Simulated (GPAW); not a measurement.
## Optical spectrum of HfC, level by level

Settings are changed, step by step, from a base run on HfC. The cell comes from an older database entry, whose edges can differ from later determinations, mostly by under a per cent.

Program: GPAW 26.7.0. Level of theory: DFT, PBE, plane-wave PAW (GPAW data sets), scalar-relativistic, RPA, optical limit. Results are calculated unless marked as measured.

The database entry behind the starting cell differs from later determinations by our own check (about 0.2 % long), so it need not match the best structure at ambient conditions.

## (1) Starting point

The structure is cubic, space group Fm-3m (No. 225). The conventional cell has a = 4.650 Å, b = 4.650 Å, c = 4.650 Å, α = 90.00°, β = 90.00°, γ = 90.00°. Nearest to Hf lie 6 C at 2.33 Å. Nearest to C lie 6 Hf at 2.33 Å. Farther neighbours are not listed.

## (2) Ground state

First the ground state: is it a metal or has it a gap?

This step: DFT, PBE, plane-wave PAW (GPAW data sets), scalar-relativistic, ground state (GPAW 26.7.0).

The input, gs.py:

```python
from ase import Atoms
from ase.dft.bandgap import bandgap
from gpaw import GPAW, PW, FermiDirac

atoms = Atoms(['Hf', 'C'],
              cell=[[0.000000000000, 2.325000000000, 2.325000000000],
                    [2.325000000000, 0.000000000000, 2.325000000000],
                    [2.325000000000, 2.325000000000, 0.000000000000]],
              scaled_positions=[[0.500000000000, 0.500000000000, 0.500000000000],
                                [0.000000000000, 0.000000000000, 0.000000000000]],
              pbc=[True, True, True])
atoms.calc = GPAW(mode=PW(500), xc='PBE', kpts={'size': (8, 8, 8), 'gamma': True},
                  occupations=FermiDirac(0.05), maxiter=150, txt='gs.txt')
print('energy (eV)', atoms.get_potential_energy())
print('Fermi level (eV)', atoms.calc.get_fermi_level())
print('valence electrons', atoms.calc.get_number_of_electrons())
print('gap (eV)', bandgap(atoms.calc, output=None)[0])
print('direct gap (eV)', bandgap(atoms.calc, direct=True, output=None)[0])
atoms.calc.write('gs.gpw')
```

On the command line:

```
$ OMP_NUM_THREADS=1 python gs.py
```

Numbers of over 12 decimals in the logs are rounded to 6 here.

The log of the run:

```text
__  _  _
 | _ |_)|_||  |
 |__||  | ||/\| - 26.7.0

Versions:
  Python: 3.12.14
  ASE:    3.29.0
  Numpy:  2.5.5
  Scipy:  1.18.1
  Libxc:  7.0.0

Input parameters:
  mode=PW(ecut=500.0),
  kpts=MonkhorstPack(size=(8, 8, 8), gamma=True),
  maxiter=150,
  occupations=Occupations(name='fermi-dirac', width=0.05, fixmagmom=False),
  xc=XC(name='PBE')

Diagonalizing LCAO Hamiltonian
Converting LCAO to pw mode

[...]
| band index |      eig [eV] | occ [0-2] |
|          0 |       -49.969 |     2.000 |
|          1 |       -18.619 |     2.000 |
|          2 |       -18.619 |     2.000 |
[...]
|         12 |        14.376 |     0.000 |
|         13 |        17.842 |     0.000 |

No gap
No difference between direct/indirect transitions

--- standard output ---
energy (eV) -18.568191
Fermi level (eV) 10.917257
valence electrons 16.0
gap (eV) 0.0
direct gap (eV) 0.0
[key lines of the parts left out:]
Converged in 9 steps
Free energy:     -18.569420
dipole moment: (-9.240204, -9.240204, -9.240204)  # |e|*Ang
```

Run time: 6.3 s. Hardware: 1 thread of Arm Neoverse V2, shared host; peak memory 0.13 GiB.

This step gave:

```
energy       : -18.57 eV
Fermi energy : 10.92 eV
electrons    : 16
```

There are states at the Fermi level within the smearing, so the occupations stay smeared and the carriers get a Drude term.

## (3) Bands for the response

At the fixed density, many empty bands are solved on the mesh of the response, since the spectrum sums over them.

This step: DFT, PBE, plane-wave PAW (GPAW data sets), scalar-relativistic, bands at fixed density (GPAW 26.7.0).

The input, nscf.py:

```python
from ase.dft.bandgap import bandgap
from gpaw import GPAW, FermiDirac

calc = GPAW('gs.gpw').fixed_density(kpts={'size': (13, 13, 13), 'gamma': True}, nbands=29, convergence={'bands': 23},
                                    occupations=FermiDirac(0.05), txt='nscf.txt')
print('gap (eV)', bandgap(calc, output=None)[0])
print('direct gap (eV)', bandgap(calc, direct=True, output=None)[0])
print('top band over the Fermi level (eV)', min(calc.get_eigenvalues(kpt=k)[22] for k in range(len(calc.get_ibz_k_points()))) - calc.get_fermi_level())
calc.write('full.gpw', mode='all')
```

On the command line:

```
$ OMP_NUM_THREADS=1 python nscf.py
```

The log of the run:

```text
Diagonalizing LCAO Hamiltonian
Converting LCAO to pw mode
convergence criteria:
- Maximum integral of absolute [eigenst]ate change: 4e-08 eV^2 / valence electron
maximum number of iterations: 150

SCF iterations
|iter     |      energy | eigst |  dens |
|iter:   1||             | +2.80 |       |
|iter:   2||             | +0.65 |       |
|iter:   3||             | -1.29 |       |
|iter:   4||             | -3.27 |       |
|iter:   5||             | -5.09 |       |
|iter:   6||             | -7.01 |       |
|iter:   7||             | -7.93c|       |
SCF steps: 7
  __  _  _
 | _ |_)|_||  |
 |__||  | ||/\| - 26.7.0

Versions:
  Python: 3.12.14
  ASE:    3.29.0
  Numpy:  2.5.5
  Scipy:  1.18.1
  Libxc:  7.0.0

Input parameters:
  mode=PW(ecut=500.0),
  convergence={'bands': 23},
  gpts=array([18, 18, 18]),
  kpts=MonkhorstPack(size=(13, 13, 13), gamma=True),
  maxiter=150,
  nbands=29,
  occupations=Occupations(name='fermi-dirac', width=0.05, fixmagmom=False),
  parallel={},
  xc=XC(name='PBE')

--- standard output ---
gap (eV) 0.0
direct gap (eV) 0.0
top band over the Fermi level (eV) 28.374640
```

Elapsed: 22 s, on 1 thread; peak memory 0.18 GiB.

## (4) Dielectric function, RPA

Transitions between filled and empty bands, summed over the zone, give the optical response, so mesh, band count and broadening shape it.

The induced potential is part of this response.

This step: DFT, PBE, plane-wave PAW (GPAW data sets), scalar-relativistic, RPA, optical limit (GPAW 26.7.0).

The input, df.py:

```python
from gpaw.response.df import DielectricFunction

df = DielectricFunction('full.gpw', frequencies={'type': 'nonlinear', 'domega0': 0.03, 'omega2': 8},
                        ecut=60,
                        eta=0.2,
                        nbands=23,
                        rate=0.1,
                        txt='df.txt')
for direction in ['x']:
    df.get_dielectric_function(xc='RPA', direction=direction, filename=f'df_{direction}.csv')
```

On the command line:

```
$ OMP_NUM_THREADS=1 python df.py
```

The log of the run:

```text
Using integrator: PointIntegrator
NonLinearFrequencyDescriptor(from 0.000 to 93.938 eV, 535 points)
Nonperiodic BCs:  [False False False]
Using integrator: PointIntegrator
NonLinearFrequencyDescriptor(from 0.000 to 93.938 eV, 535 points)
Nonperiodic BCs:  [False False False]
Using integrator: PointIntegrator

Calculating chi0 body with:
    Ground state adapter containing:
    Number of spins: 1
    Number of kpoints: 2197
    Number of irreducible kpoints: 84
    Number of completely occupied states: 5
    Number of partially occupied states: 9

[...]
Integral kind: spectral function wings

Calculating drude chi0 with:
    Number of frequency points:535
    Plasma frequency decay rate: 0.1 eV

    Ground state adapter containing:
    Number of spins: 1
    Number of kpoints: 2197
    Number of irreducible kpoints: 84
    Number of completely occupied states: 5
    Number of partially occupied states: 9

Symmetries of q_c:
    Direct symmetries (Uq -> q): 48
    Indirect symmetries (TUq -> q): 0
In total 48 allowed symmetries.

84 groups of equivalent kpoints. 96.176604% reduction.

Integral kind: intraband
Plasma frequency:
[[2.18+0.j 0.  -0.j 0.  -0.j]
 [0.  -0.j 2.18+0.j 0.  +0.j]
 [0.  -0.j 0.  +0.j 2.18+0.j]]
```

Run time: 7 s. Hardware: 1 thread; peak memory 0.24 GiB.

Sum at mesh points, not converged in k. Im ε, E ∥ x against photon energy; read off at these points:

| photon energy (eV) | Im ε, E ∥ x |
| --- | --- |
| 0.5 | 57.4 |
| 1.0 | 19.2 |
| 1.5 | 19.2 |
| 2.0 | 11.8 |
| 2.5 | 10.5 |
| 3.0 | 10.2 |
| 3.5 | 8.20 |
| 4.0 | 6.84 |
| 4.5 | 8.41 |
| 5.0 | 6.76 |
| 5.5 | 7.27 |
| 6.0 | 7.54 |
| 6.5 | 6.11 |
| 7.0 | 7.08 |
| 7.5 | 6.83 |
| 8.0 | 5.84 |
| 8.5 | 5.83 |
| 9.0 | 6.01 |
| 9.5 | 5.44 |
| 10.0 | 5.03 |
| 10.5 | 4.62 |
| 11.0 | 4.93 |
| 11.5 | 4.44 |
| 12.0 | 2.78 |
| 12.5 | 2.13 |
| 13.0 | 1.62 |
| 13.5 | 1.25 |
| 14.0 | 1.27 |
| 14.5 | 1.06 |
| 15.0 | 0.964 |
| 15.5 | 1.11 |
| 16.0 | 1.10 |
| 16.5 | 1.14 |
| 17.0 | 1.13 |
| 17.5 | 1.27 |
| 18.0 | 1.12 |
| 18.5 | 0.920 |
| 19.0 | 0.742 |
| 19.5 | 0.724 |
| 20.0 | 0.496 |
| 20.5 | 0.444 |
| 21.0 | 0.423 |
| 21.5 | 0.361 |

## (5) ALDA kernel

The adiabatic LDA kernel adds short-range exchange and correlation to the response; in crystals it binds no excitons.

This step: DFT, PBE, plane-wave PAW (GPAW data sets), scalar-relativistic, linear-response TDDFT with the ALDA kernel, optical limit (GPAW 26.7.0).

Changes to df.py since step 4:

```diff
@@ -9,2 +9,2 @@
 for direction in ['x']:
-    df.get_dielectric_function(xc='RPA', direction=direction, filename=f'df_{direction}.csv')
+    df.get_dielectric_function(xc='ALDA', direction=direction, filename=f'df_{direction}.csv')
```

On the command line:

```
$ OMP_NUM_THREADS=1 python df.py
```

The log of the run:

```text
Using integrator: PointIntegrator
NonLinearFrequencyDescriptor(from 0.000 to 93.938 eV, 535 points)
Nonperiodic BCs:  [False False False]
Using integrator: PointIntegrator
NonLinearFrequencyDescriptor(from 0.000 to 93.938 eV, 535 points)
Nonperiodic BCs:  [False False False]
Using integrator: PointIntegrator

Calculating chi0 body with:
    Ground state adapter containing:
    Number of spins: 1
    Number of kpoints: 2197
    Number of irreducible kpoints: 84
    Number of completely occupied states: 5
    Number of partially occupied states: 9

[...]
Integral kind: spectral function wings

Calculating drude chi0 with:
    Number of frequency points:535
    Plasma frequency decay rate: 0.1 eV

    Ground state adapter containing:
    Number of spins: 1
    Number of kpoints: 2197
    Number of irreducible kpoints: 84
    Number of completely occupied states: 5
    Number of partially occupied states: 9

Symmetries of q_c:
    Direct symmetries (Uq -> q): 48
    Indirect symmetries (TUq -> q): 0
In total 48 allowed symmetries.

84 groups of equivalent kpoints. 96.176604% reduction.

Integral kind: intraband
Plasma frequency:
[[2.18+0.j 0.  -0.j 0.  -0.j]
 [0.  -0.j 2.18+0.j 0.  +0.j]
 [0.  -0.j 0.  +0.j 2.18+0.j]]
```

It took 7.4 s on 1 thread; peak memory 0.43 GiB.

The runs together. Table of Im ε by photon energy; read off at these points:

| photon energy (eV) | base run | ALDA kernel |
| --- | --- | --- |
| 0.5 | 57.4 | 57.5 |
| 1.0 | 19.2 | 19.2 |
| 1.5 | 19.2 | 19.2 |
| 2.0 | 11.8 | 11.8 |
| 2.5 | 10.5 | 10.5 |
| 3.0 | 10.2 | 10.2 |
| 3.5 | 8.20 | 8.20 |
| 4.0 | 6.84 | 6.84 |
| 4.5 | 8.41 | 8.42 |
| 5.0 | 6.76 | 6.77 |
| 5.5 | 7.27 | 7.28 |
| 6.0 | 7.54 | 7.55 |
| 6.5 | 6.11 | 6.12 |
| 7.0 | 7.08 | 7.10 |
| 7.5 | 6.83 | 6.87 |
| 8.0 | 5.84 | 5.87 |
| 8.5 | 5.83 | 5.84 |
| 9.0 | 6.01 | 5.97 |
| 9.5 | 5.44 | 5.35 |
| 10.0 | 5.03 | 4.98 |
| 10.5 | 4.62 | 4.64 |
| 11.0 | 4.93 | 4.96 |
| 11.5 | 4.44 | 4.43 |
| 12.0 | 2.78 | 2.78 |
| 12.5 | 2.13 | 2.15 |
| 13.0 | 1.62 | 1.66 |
| 13.5 | 1.25 | 1.29 |
| 14.0 | 1.27 | 1.32 |
| 14.5 | 1.06 | 1.13 |
| 15.0 | 0.964 | 1.01 |
| 15.5 | 1.11 | 1.13 |
| 16.0 | 1.10 | 1.11 |
| 16.5 | 1.14 | 1.16 |
| 17.0 | 1.13 | 1.16 |
| 17.5 | 1.27 | 1.29 |
| 18.0 | 1.12 | 1.09 |
| 18.5 | 0.920 | 0.904 |
| 19.0 | 0.742 | 0.732 |
| 19.5 | 0.724 | 0.697 |
| 20.0 | 0.496 | 0.477 |
| 20.5 | 0.444 | 0.439 |
| 21.0 | 0.423 | 0.423 |
| 21.5 | 0.361 | 0.359 |

## (6) Results

What this shows: The carriers' damping of 0.1 eV is typed, not computed; it shapes the response at the lowest energies. Spin-orbit coupling is left out although heavy atoms are present. In this version of GPAW the matrix elements of the optical limit are incomplete, which can lower ε − 1 by up to a tenth where first-row anions or d states rule, and shift it by more in d metals. GPAW's carrier term has the form −ωp²/(ω + i·rate)², which damps like twice the rate and fails at low energy, so the curves leave the lowest energies out. In the base run the sum runs over mesh points 0.18 Å⁻¹ apart with no interpolation, so peaks are partly noise of the mesh, and the Drude plasma energy, a sum over the Fermi surface, isn't converged.

[Machine, clock and banner lines and Python warnings are left out of the logs.]

[Logs are printed without paths, hosts, clocks, repeated set-up lines and the standing remarks that a program may print on its own settings, such as how far it seeks lower states.]

[Hosts, paths, dates, database ids (printed as entryN), source tags and the programs' standing remarks are cut or masked in the printed files.]
